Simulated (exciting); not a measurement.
Consider CaF2, space group Pmc2_1.

```
Ca F
1.0
     3.53250    0.00000    0.00000
     0.00000    4.16744    0.00000
     0.00000    0.00000    5.97778
Ca F
2 4
Cartesian
  0.0000 3.5633 1.2070
  0.0000 0.6041 4.1959
  1.7663 3.7939 2.8698
  0.0000 1.5287 2.0982
  0.0000 2.6387 5.0871
  1.7663 0.3735 5.8587
```

Absorber: atom 3, with 4 Ca at 2.42 Å (distorted square planar, site symmetry m). Method: exciting, all-electron LAPW+lo, LDA, exchange and screened direct term (singlet BSE), 4×4×2 shifted k points, 41 conduction bands, |G+q| up to 3 bohr⁻¹, full RPA screening with nempty = 69, Lorentzian half width 0.45 eV.

Q: Predict the F K near-edge structure at this level.

Bound core exciton? Yes on this mesh: the first bright state (over 5 % of the brightest) lies at -1.90 eV from the Kohn–Sham onset and at -2.30 eV from the lowest bare transition of its own mesh. Maxima (height): -1.0 eV (1.00), 4.2 eV (0.33), 7.0 eV (0.31), 9.7 eV (0.24), 17.6 eV (0.16) and 20.7 eV (0.23).

Energy from the Kohn–Sham onset, core level to the lowest empty state found on the meshes used; Im ε in relative units:

```csv
E (eV),Im ε
-5.5,0.02
-5.0,0.03
-4.5,0.03
-4.0,0.04
-3.5,0.06
-3.0,0.09
-2.5,0.16
-2.0,0.34
-1.5,0.79
-1.0,1.00
-0.5,0.87
0.0,0.70
0.5,0.55
1.0,0.45
1.5,0.36
2.0,0.27
2.5,0.22
3.0,0.22
3.5,0.25
4.0,0.31
4.5,0.32
5.0,0.25
5.5,0.24
6.0,0.27
6.5,0.28
7.0,0.31
7.5,0.29
8.0,0.24
8.5,0.21
9.0,0.21
9.5,0.23
10.0,0.23
10.5,0.22
11.0,0.23
11.5,0.19
12.0,0.16
12.5,0.14
13.0,0.12
13.5,0.11
14.0,0.10
14.5,0.08
15.0,0.09
15.5,0.10
16.0,0.11
16.5,0.12
17.0,0.14
17.5,0.16
18.0,0.15
18.5,0.14
19.0,0.14
19.5,0.14
20.0,0.17
20.5,0.22
21.0,0.22
21.5,0.19
22.0,0.16
22.5,0.14
```

Binding energies aren't converged on 32 k points, and fine structure above the first lines is partly noise of the mesh. The kernel cutoff is low for a compact core orbital, so the effect of exchange is a lower bound. The zero comes from the unshifted 4×4×3 ground-state mesh; it is exact only where the band minimum lies on that mesh. The Kohn–Sham onset, 653 eV, is no photon energy: the scale needs a rigid shift. No quasiparticle correction widens the gap or stretches the bands. Vibrations and energy-dependent lifetimes are left out. The structure is a Materials Project entry, computed there, and may be a hypothetical form.

What the underlying runs cost (exciting, LDA, LAPW, CaF2, 6 atoms), all on 4 MPI ranks of Arm Neoverse V1, shared host:

| run | k-mesh | empty bands | wall time |
| --- | --- | --- | --- |
| SCF | 4×4×3 | – | 2.8 min |
| core-level BSE, from stored matrix elements | 4×4×2 | 41 | 9.5 min |

Each time is that of one step. Some steps read the files of earlier runs, which need not all be listed here.

[Banner, clock and machine lines of the logs are left out without a mark of their own.]

[Logs are printed without paths, hosts, clocks, repeated set-up lines and the standing remarks that a program may print on its own settings, such as how far it seeks lower states.]

[Hosts, paths, dates, database ids (printed as entryN), source tags and the programs' standing remarks are cut or masked in the printed files.]
